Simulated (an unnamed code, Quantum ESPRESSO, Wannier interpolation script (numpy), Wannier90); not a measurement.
# Pd in the unnamed code and in Quantum ESPRESSO with Wannier90, part 2 of 2

The same cell of Pd goes through two programs. Which numbers are robust?

unnamed code, and Quantum ESPRESSO with Wannier90; PBE, plane waves, spinors with spin–orbit coupling; Wannier interpolation.

So far. Step 4 (Interpolation on dense meshes): On the meshes from coarse to fine the spin Hall component z:xy at 300 K reads 1130, 1129 and 1133 (hbar/e) S/cm. The last step changes it by under 1 %, so at the Fermi energy the sum has settled for this model. Step 5 (SCF on spinors, Quantum ESPRESSO): The run, held to time reversal, converged; its Fermi energy lies at 19.80 eV on this program's zero.

In doubt: a PseudoDojo file used here is known to give poor structures and forces (step 9), which bears on pressures, cells, forces and phonons.

### Step 9. Sums over the zone

Level of this step: Wannier interpolation of PBE plane-wave DFT on spinors with spin-orbit coupling, PseudoDojo norm-conserving fully relativistic potentials; rigid bands, intrinsic parts (Wannier interpolation script (numpy)).

The same sums are made on Wannier90's model.

A script takes Wannier90's subspace and gauge as they are, with no iterations of its own, and reads the exact spin matrices. Pairs of states closer than 0.02 eV are damped in the spin and orbital sums (the key broadening serves the optics alone). Meshes are rounded to multiples of the Wannier mesh, and the results are averaged over the point group, which imposes its zeros and equalities. The key l_leaves_out drops the listed p shells from the orbital operator. 

Input file berry.in:

```
seed = w
model = wannier90
reduce_mesh = true
fermi_energy = 19.79534
temperature = 300
threads = 4
electrons = 10
meshes = 42 42 42  96 96 96  138 138 138
outer_window = 12.47 59.94
frozen_window = 12.47 22.8
l_leaves_out = 2  # p shells of the metals
broadening = 0.1
```

The run is started by

```sh
> python berry.py berry.in
```

What it wrote:

```text
Wannier interpolation of Berry-phase quantities

 bands 38, functions 18, k-points 216 (6 6 6), neighbours 8
 states in the outer window: 30 to 34; frozen: 10 to 12
 subspace: Omega_I = 13.8590 A^2 [...]; least singular value of the projections 1.66e-01; [...]; share on the trial orbitals 0.9923
 total spread 22.6603 A^2
   n      centre (A)                     spread (A^2)
   1    0.0000    0.0000    0.0000     1.6936
   2    0.0000    0.0000    0.0000     1.6936
   3    0.0000    0.0000    0.0000     2.1047
   4    0.0000    0.0000    0.0000     2.1047
   5    0.0000    0.0000    0.0000     2.1047
   6    0.0000    0.0000    0.0000     2.1047
[...]
sums are averaged over 96 operations of the point group (48 with time reversal)
 Fermi level of the model for 10 electrons at 300 K: 19.8128 eV (+17 meV from the typed one)
 model ready after 8 s

 anomalous Hall conductivity at the Fermi level (S/cm)
   mesh            T = 0: yz          zx          xy    |  T: yz          zx          xy       seconds   points summed
   42   42   42          0.0         0.0         0.0  |         0.0         0.0         0.0      22.2     74088
   96   96   96          0.0         0.0         0.0  |         0.0         0.0         0.0      10.1     31320
  138  138  138          0.0         0.0         0.0  |         0.0         0.0         0.0      24.2     78624
 mesh 42 42 42: spin Hall z:xy x:yz y:zx    1130.3    1130.3    1130.3; orbital     312.8     312.8     312.8; Nernst   0.000   0.000   0.000
 mesh 96 96 96: spin Hall z:xy x:yz y:zx    1128.3    1128.3    1128.3; orbital     308.4     308.4     308.4; Nernst   0.000   0.000   0.000
 mesh 138 138 138: spin Hall z:xy x:yz y:zx    1130.4    1130.4    1130.4; orbital     308.1     308.1     308.1; Nernst   0.000   0.000   0.000
 largest part removed by the averaging on the shifted mesh 42 42 42 (noise of model and mesh): ahc 0, shc 3, ohc 23

 at the Fermi level, T = 300 K: states below 10.000, density of states 2.509 /eV a cell
[...]
plasma energies xx yy zz (eV):    7.048    7.048    7.048
[...]
spin Hall conductivity ((hbar/e) S/cm); rows current, columns field
   x         0.0        0.0        0.0
             0.0        0.0     1130.4
             0.0    -1130.4        0.0
   y         0.0        0.0    -1130.4
             0.0        0.0        0.0
          1130.4        0.0        0.0
   z         0.0     1130.4        0.0
         -1130.4        0.0        0.0
             0.0        0.0        0.0
 orbital (atom-centred) Hall conductivity ((hbar/e) S/cm); rows current, columns field
   x         0.0        0.0        0.0
             0.0        0.0      308.1
             0.0     -308.1        0.0
   y         0.0        0.0     -308.1
             0.0        0.0        0.0
           308.1        0.0        0.0
   z         0.0      308.1        0.0
          -308.1        0.0        0.0
             0.0        0.0        0.0
[...]
done after 64 s
```

It took 65 s on 4 threads of Arm Neoverse N1, shared host; peak memory 0.26 GiB.

The model follows the run's bands within 1.5 eV of the Fermi energy to 12 meV r.m.s. and 58 meV at worst, inside the 50 and 400 meV that were set as limits.

On the meshes from coarse to fine the spin Hall component z:xy at 300 K reads 1130, 1128 and 1130 (hbar/e) S/cm. The last step changes it by under 1 %, so at the Fermi energy the sum has settled for this model.

### Step 10. The two chains compared

Potentials: norm-conserving in the unnamed code, norm-conserving in Quantum ESPRESSO (the same PseudoDojo files). Cutoffs 890 and 952.4 eV, self-consistent meshes 9×9×9 and 9×9×9, smearing 0.05 and 0.05 eV.

```csv
quantity,unnamed code,Quantum ESPRESSO
spin Hall conductivity ((hbar/e) S/cm),1133,1130
"miss along the path near the Fermi energy, r.m.s. (eV)",0.01827,0.0115
```

The runs together, line z:xy. Table of spin Hall conductivity, z:xy by shift of the Fermi energy, zero at the neutral filling; values in (hbar/e) S/cm:

```csv
shift of the Fermi energy (eV),unnamed code,Quantum ESPRESSO
-1.50,-124,-117
-1.40,-108,-101
-1.35,-146,-138
-1.25,-200,-196
-1.20,-114,-113
-1.10,72.6,74.7
-1.00,193,194
-0.95,256,256
-0.85,409,410
-0.75,602,603
-0.70,718,718
-0.60,997,997
-0.55,1159,1160
-0.45,1495,1496
-0.35,1716,1716
-0.30,1741,1741
-0.20,1655,1651
-0.10,1434,1430
-0.05,1293,1291
0.00,1133,1130
0.05,991,989
0.10,877,875
0.20,671,670
0.30,482,482
0.35,407,407
0.45,323,323
0.55,286,286
0.60,272,272
0.70,247,246
0.75,236,236
0.85,216,216
0.95,200,200
1.00,192,192
1.10,179,179
1.20,166,167
1.25,161,161
1.35,150,151
1.40,145,146
1.50,136,137
```

### Step 11. By hand

The volume an atom is 14.75 Å³, and its cube root, d = 2.45 Å, serves as a length scale. One conductance quantum over that length gives (e²/h)/d = 3.874×10⁻⁵ S / 2.45×10⁻⁸ cm = 1581 S/cm. The computed 1130 (ħ/e) × S/cm is 0.71 of that. For a sample with a resistivity of 50 μΩ cm (σ = 2×10⁴ S/cm, a value assumed for the example) the spin Hall angle, θ = (2e/ħ) σ_s/σ, would be 2 × 1130/20000 = 11 %; authors who leave out the factor 2 quote half of that.

### Step 12. Outcome

* spin Hall conductivity, the unnamed code: 1133 (hbar/e) S/cm
* spin Hall conductivity, Quantum ESPRESSO: 1130 (hbar/e) S/cm

What this shows: The spin Hall conductivities, 1133 and 1130, differ by 0.26 % of the larger. Along the transition series the intrinsic spin Hall conductivity tends to be negative up to about seven s and d electrons an atom and positive beyond, following the sign of L·S. This crystal has 10, and its sign follows the trend. Over the scan the two curves (z:xy) lie furthest apart at a shift of -1.35 eV (-146 against -138), which is 0.49 % of the larger curve's peak. Both models are summed by one script on like meshes, so this tests the states and the Wannier functions, not the sum. The spin operators differ too: projected for the unnamed code, exact for Quantum ESPRESSO. postw90, at 0 K, on coarse meshes and at the typed Fermi energy, gives a spin Hall component z:xy of 1130 on 42×42×42; sums at 0 K on such meshes scatter, so these are rough checks. The orbital Hall values in the logs, -1541 and 308, rest on different operators (the key l_leaves_out is set in one alone) and can't be compared. Only the intrinsic part is computed; wherever there are carriers, scattering adds side-jump and skew parts of either sign.

[Logs and program files are shortened in this print: banners, set-up blocks, solver, clock and traceback lines can be left out without a mark of their own.]

[Logs are printed without paths, hosts, clocks, repeated set-up lines and the standing remarks that a program may print on its own settings, such as how far it seeks lower states.]

[Hosts, paths, dates, database ids (printed as entryN), source tags and the programs' standing remarks are cut or masked in the printed files.]

[Where a cell is said to come from a database of computed structures, the database is the Materials Project.]

[Lattice constants of own cells that a recipe calls measured were typed without a cited source.]

[This study's Quantum ESPRESSO runs used version 7.5.]
